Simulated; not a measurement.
# Calculated records

### La7Pt3 (P6_3mc) as a reference phase

It takes space group P6_3mc (No. 186, hexagonal). The conventional cell has a = 10.207 Å, b = 10.207 Å, c = 6.443 Å, α = 90.00°, β = 90.00°, γ = 120.00°. La has 3 Pt at 2.98 Å nearest. Nearest to La lie 3 Pt at 2.95 to 3.13 Å. Nearest to La lie 2 Pt at 2.92 Å. Pt has 6 La at 2.92 to 3.13 Å nearest. Farther neighbours are not listed.

* method: plane-wave PAW DFT, PBEsol; relaxation of a reference phase for chemical potentials; PAW set soft_1
* program: unnamed code
* settings: cutoff 420 eV, 5×5×6 k-mesh, smearing width 0.05 eV, PAW set soft 1
* cost: 1 run, 6.7 min in all on 4 threads of Arm Neoverse V2, shared host (the runs of this entry)
* formation energy from La (dhcp) and Pt (fcc): -0.726 eV/atom
* volume per atom, start and end: 30.67 and 29.06 Å³
* cell vectors at the end, lengths: 10.207, 10.207, 6.443 Å

The cell shrank by 5.3 % in volume. First to last step the energy falls by 0.270 eV, across changes of basis; the largest move, 0.043 Å, is that of La12 and 5 other atoms alike.

[Hosts, paths, dates, database ids (printed as entryN), source tags and the programs' standing remarks are cut or masked in the printed files.]
